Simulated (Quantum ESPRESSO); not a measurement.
# AlAs (F-43m): zone-centre phonons, part 2 of 2

Which modes does AlAs (F-43m) have at the zone centre?

Quantum ESPRESSO 7.5; DFT LDA, scalar-relativistic, plane waves, GBRV ultrasoft pseudopotentials.

So far. Step 2 (A probe with smearing): A gap of 1.3 eV opens on this mesh, so the crystal is taken as an insulator; the start stands at -0.95 GPa. Step 4 (Ground state): The cell stands at -0.001 GPa, close enough for phonons. The relaxed cell has a = 5.636 Å (conventional setting).

## Step 5: Linear response at Γ

At q = 0 one unit cell holds all displacements; symmetry groups them into irreducible representations that are solved one by one. The response to a field gives ε∞ and the Born charges, which polar modes need.

File ph.in:

```
phonons
&INPUTPH
  prefix = 'x'
  outdir = './tmp'
  fildyn = 'g.dyn'
  tr2_ph = 1.0d-18
  epsil  = .true.
/
0.000000000000 0.000000000000 0.000000000000
```

Launch:

```console
OMP_NUM_THREADS=1 mpirun -n 4 ph.x -nk 4 -in ph.in > ph.out
```

Log:

```text
[banners, grids, parts of the stress and lines that vanish by symmetry left out]
[banner, memory and clock lines left out]
Program PHONON v.7.5

     ./tmp/x.save/

     IMPORTANT: XC functional enforced from input :
     Exchange-correlation= PZ
                           (   1   1   0   0   0   0   0)
     Any further DFT definition will be discarded
     Please, verify this is what you really want

     G-vector sticks info

     Reading collected, re-writing distributed wavefunctions in ./tmp/

     Number and degeneracy of irreps per q-point
       N         xq(1)         xq(2)         xq(3)   N irreps
       1   0.000000000   0.000000000   0.000000000       2
        3   3

     Calculation of q =    0.0000000   0.0000000   0.0000000

     phonons

     bravais-lattice index     =            0
     lattice parameter (alat)  =       7.5310  a.u.
     unit-cell volume          =     302.0226 (a.u.)^3
     number of atoms/cell      =            2
     number of atomic types    =            2
     kinetic-energy cut-off    =      40.0000  Ry
     charge density cut-off    =     240.0000  Ry
     convergence threshold     =      1.0E-18
     beta                      =       0.7000
     number of iterations used =            4
     Exchange-correlation= PZ
                           (   1   1   0   0   0   0   0)

     celldm(1)=    7.53098  celldm(2)=    0.00000  celldm(3)=    0.00000
     celldm(4)=    0.00000  celldm(5)=    0.00000  celldm(6)=    0.00000

     crystal axes: (cart. coord. in units of alat)
               a(1) = (  0.0000  0.7071  0.7071 )
               a(2) = (  0.7071  0.0000  0.7071 )
               a(3) = (  0.7071  0.7071  0.0000 )

     reciprocal axes: (cart. coord. in units 2 pi/alat)
               b(1) = ( -0.7071  0.7071  0.7071 )
               b(2) = (  0.7071 -0.7071  0.7071 )
               b(3) = (  0.7071  0.7071 -0.7071 )

     Atoms inside the unit cell:

     Cartesian axes

     site n.  atom      mass           positions (alat units)
        1  Al     26.9815   tau(    1) = (    0.00000    0.00000    0.00000  )
        2  As     74.9216   tau(    2) = (    0.35355    0.35355    0.35355  )

     Computing dynamical matrix for
                    q = (   0.0000000   0.0000000   0.0000000 )

     25 Sym.Ops. (with q -> -q+G )

     G cutoff =  344.7898  (  18907 G-vectors)     FFT grid: ( 40, 40, 40)
     G cutoff =  229.8599  (  10369 G-vectors)  smooth grid: ( 32, 32, 32)
     number of k points=    29
                       cart. coord. in units 2pi/alat
        k(    1) = (   0.0000000   0.0000000   0.0000000), wk =   0.0039062
        k(    2) = (   0.0883883   0.0883883  -0.0883883), wk =   0.0312500
        k(    3) = (   0.1767767   0.1767767  -0.1767767), wk =   0.0312500
        [... further k-points left out ...]

     PseudoPot. # 1 for Al read from file:
     ./pseudo/Al.upf
     Pseudo is Ultrasoft + core correction, Zval =  3.0
     Using radial grid of  893 points,  3 beta functions with:
                l(1) =   0
                l(2) =   1
                l(3) =   2
     Q(r) pseudized with  8 coefficients,  rinner =    0.900   0.900   0.900
                                                       0.900   0.900

     PseudoPot. # 2 for As read from file:
     ./pseudo/As.upf
     Pseudo is Ultrasoft + core correction, Zval =  5.0
     Using radial grid of  875 points,  6 beta functions with:
                l(1) =   0
                l(2) =   0
                l(3) =   1
                l(4) =   1
                l(5) =   2
                l(6) =   2
     Q(r) pseudized with  8 coefficients,  rinner =    1.300   1.300   1.300
                                                       1.300   1.300

     Mode symmetry, T_d (-43m)  point group:

     Electric field:
     Dielectric constant
     Born effective charges as d Force / d E

     Atomic displacements:
     There are    2 irreducible representations

     Representation     1      3 modes -  To be done

     Representation     2      3 modes -  To be done

     Alpha used in Ewald sum =   2.5000

     Electric Fields Calculation

      iter #   1   av.it.:   6.7
      thresh= 1.000E-02 alpha_mix =  0.700 |ddv_scf|^2 =  2.751E-07

      iter #   2   av.it.:  13.5
      thresh= 5.245E-05 alpha_mix =  0.700 |ddv_scf|^2 =  1.195E-08

      iter #   3   av.it.:  13.4
      thresh= 1.093E-05 alpha_mix =  0.700 |ddv_scf|^2 =  1.463E-10

      iter #   4   av.it.:  13.6
      thresh= 1.210E-06 alpha_mix =  0.700 |ddv_scf|^2 =  1.072E-12

      iter #   5   av.it.:  12.9
      thresh= 1.035E-07 alpha_mix =  0.700 |ddv_scf|^2 =  1.665E-15

      iter #   6   av.it.:  13.6
      thresh= 4.080E-09 alpha_mix =  0.700 |ddv_scf|^2 =  1.977E-17

      iter #   7   av.it.:  13.3
      thresh= 4.446E-10 alpha_mix =  0.700 |ddv_scf|^2 =  2.090E-19

     End of electric fields calculation

          Dielectric constant in cartesian axis

          (      10.080890353       0.000000000       0.000000000 )
          (       0.000000000      10.080890353       0.000000000 )
          (       0.000000000      -0.000000000      10.080890353 )

          Effective charges (d Force / dE) in cartesian axis without acoustic sum rule applied (asr)

           atom    1  Al    Mean Z*:        2.11347
      Ex  (        2.11347       -0.00000       -0.00000 )
      Ey  (       -0.00000        2.11347        0.00000 )
      Ez  (        0.00000        0.00000        2.11347 )
           atom    2  As    Mean Z*:       -2.19656
      Ex  (       -2.19656        0.00000        0.00000 )
      Ey  (        0.00000       -2.19656       -0.00000 )
      Ez  (        0.00000       -0.00000       -2.19656 )

          Effective charges Sum: Mean:       -0.08309
             -0.08309        0.00000        0.00000
              0.00000       -0.08309       -0.00000
              0.00000       -0.00000       -0.08309

          Effective charges (d Force / dE) in cartesian axis with asr applied:
           atom    1  Al    Mean Z*:        2.15501
      E*x (        2.15501       -0.00000       -0.00000 )
      E*y (       -0.00000        2.15501        0.00000 )
      E*z (       -0.00000        0.00000        2.15501 )
           atom    2  As    Mean Z*:       -2.15501
      E*x (       -2.15501        0.00000        0.00000 )
      E*y (        0.00000       -2.15501       -0.00000 )
      E*z (        0.00000       -0.00000       -2.15501 )

     Representation #   1 modes #   1   2   3

     Self-consistent Calculation

      iter #   1   av.it.:   6.5
      thresh= 1.000E-02 alpha_mix =  0.700 |ddv_scf|^2 =  4.779E-08

      iter #   2   av.it.:  13.4
      thresh= 2.186E-05 alpha_mix =  0.700 |ddv_scf|^2 =  2.507E-09

      iter #   3   av.it.:  13.4
      thresh= 5.007E-06 alpha_mix =  0.700 |ddv_scf|^2 =  1.103E-10

      iter #   4   av.it.:  13.4
      thresh= 1.050E-06 alpha_mix =  0.700 |ddv_scf|^2 =  8.711E-13

      iter #   5   av.it.:  13.6
      thresh= 9.333E-08 alpha_mix =  0.700 |ddv_scf|^2 =  6.220E-15

      iter #   6   av.it.:  13.8
      thresh= 7.886E-09 alpha_mix =  0.700 |ddv_scf|^2 =  7.722E-17

      iter #   7   av.it.:  13.7
      thresh= 8.787E-10 alpha_mix =  0.700 |ddv_scf|^2 =  9.122E-19

     End of self-consistent calculation

     Convergence has been achieved

     Representation #   2 modes #   4   5   6

     Self-consistent Calculation

      iter #   1   av.it.:   4.2
      thresh= 1.000E-02 alpha_mix =  0.700 |ddv_scf|^2 =  6.623E-09

      iter #   2   av.it.:  13.0
      thresh= 8.138E-06 alpha_mix =  0.700 |ddv_scf|^2 =  4.837E-10

      iter #   3   av.it.:  13.0
      thresh= 2.199E-06 alpha_mix =  0.700 |ddv_scf|^2 =  2.958E-12

      iter #   4   av.it.:  13.8
      thresh= 1.720E-07 alpha_mix =  0.700 |ddv_scf|^2 =  8.282E-14

      iter #   5   av.it.:  13.9
      thresh= 2.878E-08 alpha_mix =  0.700 |ddv_scf|^2 =  1.874E-15

      iter #   6   av.it.:  13.7
      thresh= 4.329E-09 alpha_mix =  0.700 |ddv_scf|^2 =  2.595E-17

      iter #   7   av.it.:  13.4
      thresh= 5.095E-10 alpha_mix =  0.700 |ddv_scf|^2 =  2.515E-19

     End of self-consistent calculation

     Convergence has been achieved

     Number of q in the star =    1
     List of q in the star:
          1   0.000000000   0.000000000   0.000000000

          Dielectric constant in cartesian axis

          (      10.080890353       0.000000000       0.000000000 )
          (       0.000000000      10.080890353       0.000000000 )
          (       0.000000000      -0.000000000      10.080890353 )

          Effective charges (d Force / dE) in cartesian axis without acoustic sum rule applied (asr)

           atom    1  Al    Mean Z*:        2.11347
      Ex  (        2.11347       -0.00000       -0.00000 )
      Ey  (       -0.00000        2.11347        0.00000 )
      Ez  (        0.00000        0.00000        2.11347 )
           atom    2  As    Mean Z*:       -2.19656
      Ex  (       -2.19656        0.00000        0.00000 )
      Ey  (        0.00000       -2.19656       -0.00000 )
      Ez  (        0.00000       -0.00000       -2.19656 )

          Effective charges Sum: Mean:       -0.08309
             -0.08309        0.00000        0.00000
              0.00000       -0.08309       -0.00000
              0.00000       -0.00000       -0.08309

          Effective charges (d Force / dE) in cartesian axis with asr applied:
           atom    1  Al    Mean Z*:        2.15501
      E*x (        2.15501       -0.00000       -0.00000 )
      E*y (       -0.00000        2.15501        0.00000 )
      E*z (       -0.00000        0.00000        2.15501 )
           atom    2  As    Mean Z*:       -2.15501
      E*x (       -2.15501        0.00000        0.00000 )
      E*y (        0.00000       -2.15501       -0.00000 )
      E*z (        0.00000       -0.00000       -2.15501 )

     Diagonalizing the dynamical matrix

     q = (    0.000000000   0.000000000   0.000000000 )

 **************************************************************************
     freq (    1) =      -0.198128 [THz] =      -6.608853 [cm-1]
     freq (    2) =      -0.198128 [THz] =      -6.608853 [cm-1]
     freq (    3) =      -0.198128 [THz] =      -6.608853 [cm-1]
     freq (    4) =      10.793777 [THz] =     360.041640 [cm-1]
     freq (    5) =      10.793777 [THz] =     360.041640 [cm-1]
     freq (    6) =      10.793777 [THz] =     360.041640 [cm-1]
 **************************************************************************

     Mode symmetry, T_d (-43m)  point group:

     freq (   1-   3) =         -6.6  [cm-1]   --> T_2  G_15 P_4   I+R
     freq (   4-   6) =        360.0  [cm-1]   --> T_2  G_15 P_4   I+R
```

The job ended after 43 s (4 MPI ranks of Arm Neoverse N1, shared host; 2.9 min of CPU time).

This step gave:

```
miss of the charge sum rule                                       : 0.08309 e
largest acoustic frequency at the zone centre before the sum rule : -6.61 cm⁻¹
highest optical zone-centre mode (no LO-TO term)                  : 360.0 cm⁻¹
lowest optical zone-centre mode                                   : 360.0 cm⁻¹
mean high-frequency dielectric constant                           : 10.08
largest Born charge in size (third of the trace)                  : 2.197 e
```

Born charge (rows field, columns displacement), before the sum rule (e), principal values of the symmetric part by kind of site:

| atom | atoms with these values | low | middle | high | mean |
| --- | --- | --- | --- | --- | --- |
| Al1 | 1 | 2.11 | 2.11 | 2.11 | 2.11 |
| As2 | 1 | -2.20 | -2.20 | -2.20 | -2.20 |

In full for Al1:

```
2.11 0.00 0.00
0.00 2.11 0.00
0.00 0.00 2.11
```

High-frequency dielectric tensor:

```
10.08  0.00  0.00
 0.00 10.08  0.00
 0.00  0.00 10.08
```

The acoustic modes at Γ come out as far as 6.6 cm⁻¹ from zero, where they should vanish, a small numerical error; the Born charges miss their sum rule by 0.083 e, too much: mesh or cutoff is short for the field response.

## Step 6: Zone-centre analysis

A rigid shift of the crystal must cost nothing, but grids and finite bases break this; the acoustic sum rule is imposed before the matrix is diagonalised again. With Born charges the intensities follow, and the static dielectric tensor.

File dynmat.in:

```
&INPUT
  fildyn = 'g.dyn'
  asr    = 'simple'
  fileig = 'dynmat.eig'
  lperm  = .true.
/
```

Launch:

```console
dynmat.x -in dynmat.in > dynmat.out
```

Log:

```text
[banner, memory and clock lines left out]
Program DYNMAT v.7.5

     Reading Dynamical Matrix from file g.dyn
     ...Force constants read
     ...epsilon and Z* read
     A direction for q was not specified:TO-LO splitting will be absent

     Polarizability (A^3 units)
     multiply by 0.248326 for Clausius-Mossotti correction
        32.341591    0.000000    0.000000
         0.000000   32.341591   -0.000000
         0.000000    0.000000   32.341591

     IR activities are in (D/A)^2/amu units

# mode   [cm-1]    [THz]      IR
    1     -0.00   -0.0000    0.0000
    2     -0.00   -0.0000    0.0000
    3     -0.00   -0.0000    0.0000
    4    360.10   10.7955    5.4011
    5    360.10   10.7955    5.4011
    6    360.10   10.7955    5.4011

Electronic dielectric permittivity tensor (relative, adimensional)
        10.080890    0.000000    0.000000
         0.000000   10.080890   -0.000000
         0.000000    0.000000   10.080890

 ... with zone-center polar mode contributions
        12.065819    0.000000    0.000000
         0.000000   12.065819    0.000000
         0.000000    0.000000   12.065819
```

Wall time 0.49 s (1 thread).

Numbers from this step:

* highest optical zone-centre mode (no LO-TO term): 360.1 cm⁻¹
* lowest optical zone-centre mode: 360.1 cm⁻¹
* mean static dielectric constant: 12.07

Unit eigenvectors of the mass-weighted matrix after the sum rule; no LO-TO term. The modes at Γ (shares of kinetic energy by element, %):

| mode | frequency (cm⁻¹) | symmetry | Al % | As % |
| --- | --- | --- | --- | --- |
| 1 | 0.0 | acoustic | 26 | 74 |
| 2 | 0.0 | acoustic | 26 | 74 |
| 3 | 0.0 | acoustic | 26 | 74 |
| 4 | 360.1 | T2 | 74 | 26 |
| 5 | 360.1 | T2 | 74 | 26 |
| 6 | 360.1 | T2 | 74 | 26 |

Displacements in mode 4 (360.1 cm⁻¹), the largest set to 1:
```
Al1  0.00  1.00  0.00
As2  0.00 -0.36  0.00
```

Degenerate modes summed, no LO-TO term. Infrared lines, with heights relative to the strongest:

| position (cm⁻¹) | lines merged | label | IR intensity, relative |
| --- | --- | --- | --- |
| 360 | 3 | T2 | 100 |

Static dielectric tensor (ions relaxed, fixed cell):

```
12.07  0.00  0.00
 0.00 12.07  0.00
 0.00  0.00 12.07
```

The rule moves no optical mode by more than 0.1 cm⁻¹.

## Step 7: Modes along a direction of q (1 0 0)

A longitudinal polar mode sets up a macroscopic field that stiffens it; the term hangs on the direction from which q goes to zero.

File dynmat.in:

```
&INPUT
  fildyn = 'g.dyn'
  asr    = 'simple'
  fileig = 'dynmat.eig'
  q(1)   = 1.0
  q(2)   = 0.0
  q(3)   = 0.0
/
```

Launch:

```console
dynmat.x -in dynmat.in > dynmat.out
```

Log:

```text
[banner, memory and clock lines left out]
Program DYNMAT v.7.5

     Reading Dynamical Matrix from file g.dyn
     ...Force constants read
     ...epsilon and Z* read

     Polarizability (A^3 units)
     multiply by 0.248326 for Clausius-Mossotti correction
        32.341591    0.000000    0.000000
         0.000000   32.341591   -0.000000
         0.000000    0.000000   32.341591

     IR activities are in (D/A)^2/amu units

# mode   [cm-1]    [THz]      IR
    1     -0.00   -0.0000    0.0000
    2     -0.00   -0.0000    0.0000
    3      0.00    0.0000    0.0000
    4    360.10   10.7955    5.4011
    5    360.10   10.7955    5.4011
    6    393.96   11.8106    5.4011
```

The job ended after 0.49 s (1 thread).

Read from the output:

```
highest mode moved by the LO-TO term : 394.0 cm⁻¹
```

Zone-centre frequencies as printed; negative means imaginary. Modes:

| mode | frequency (cm⁻¹) |
| --- | --- |
| 1 | 0 |
| 2 | 0 |
| 3 | 0 |
| 4 | 360.1 |
| 5 | 360.1 |
| 6 | 394 |

The field moves one mode, from 360 to 394 cm⁻¹; the others stay.

## Step 8: Summary of results

```yaml
space_group_after_relaxation: F-43m
volume_per_atom: 22.4 Å³
gap_on_the_k_mesh: 1.31 eV
highest_optical_zone_centre_mode_no_lo_to_term: 360.1 cm⁻¹
highest_mode_moved_by_the_lo_to_term_probably_not_converged_in_the_k_mesh: 394.0 cm⁻¹
mean_high_frequency_dielectric_constant_probably_not_converged_in_the_k_mesh: 10.1
largest_born_charge_in_size_third_of_the_trace_probably_not_converged_in_the_k_mesh: 2.20 e
mean_static_dielectric_constant_probably_not_converged_in_the_k_mesh: 12.1
imaginary_optical_modes_at_the_zone_centre_no_q_mesh_in_this_session: none
```

At the LDA level the optical modes of AlAs (F-43m) at the zone centre (no LO-TO term) lie at 360 cm⁻¹. Along the directions run, the highest mode that the macroscopic field moves lies at 394 cm⁻¹. Lattice motion raises the mean dielectric constant from 10.08 to 12.07. The Born charges miss their sum rule by 0.083 e, a sign that the k mesh or the cutoff is short for the field response. ε∞, the Born charges and what follows from them are probably not converged in the k mesh. The Lyddane-Sachs-Teller relation holds: (ωLO/ωTO)² is 1.20 and ε₀/ε∞ is 1.20. Left out of this account: LDA with PseudoDojo NC, since its relaxed cell still carried stress; PBE with GBRV ultrasoft, since it is gradient-corrected and no frozen-mode check or second program bears its response out. What is said of the levels holds for those shown. These are harmonic frequencies at zero temperature: anharmonic shifts and linewidths and thermal expansion are left out.

[Host names and launcher messages were left out of these logs when they were recorded.]

[Logs are printed without paths, hosts, clocks, repeated set-up lines and the standing remarks that a program may print on its own settings, such as how far it seeks lower states.]

[Hosts, paths, dates, database ids (printed as entryN), source tags and the programs' standing remarks are cut or masked in the printed files.]
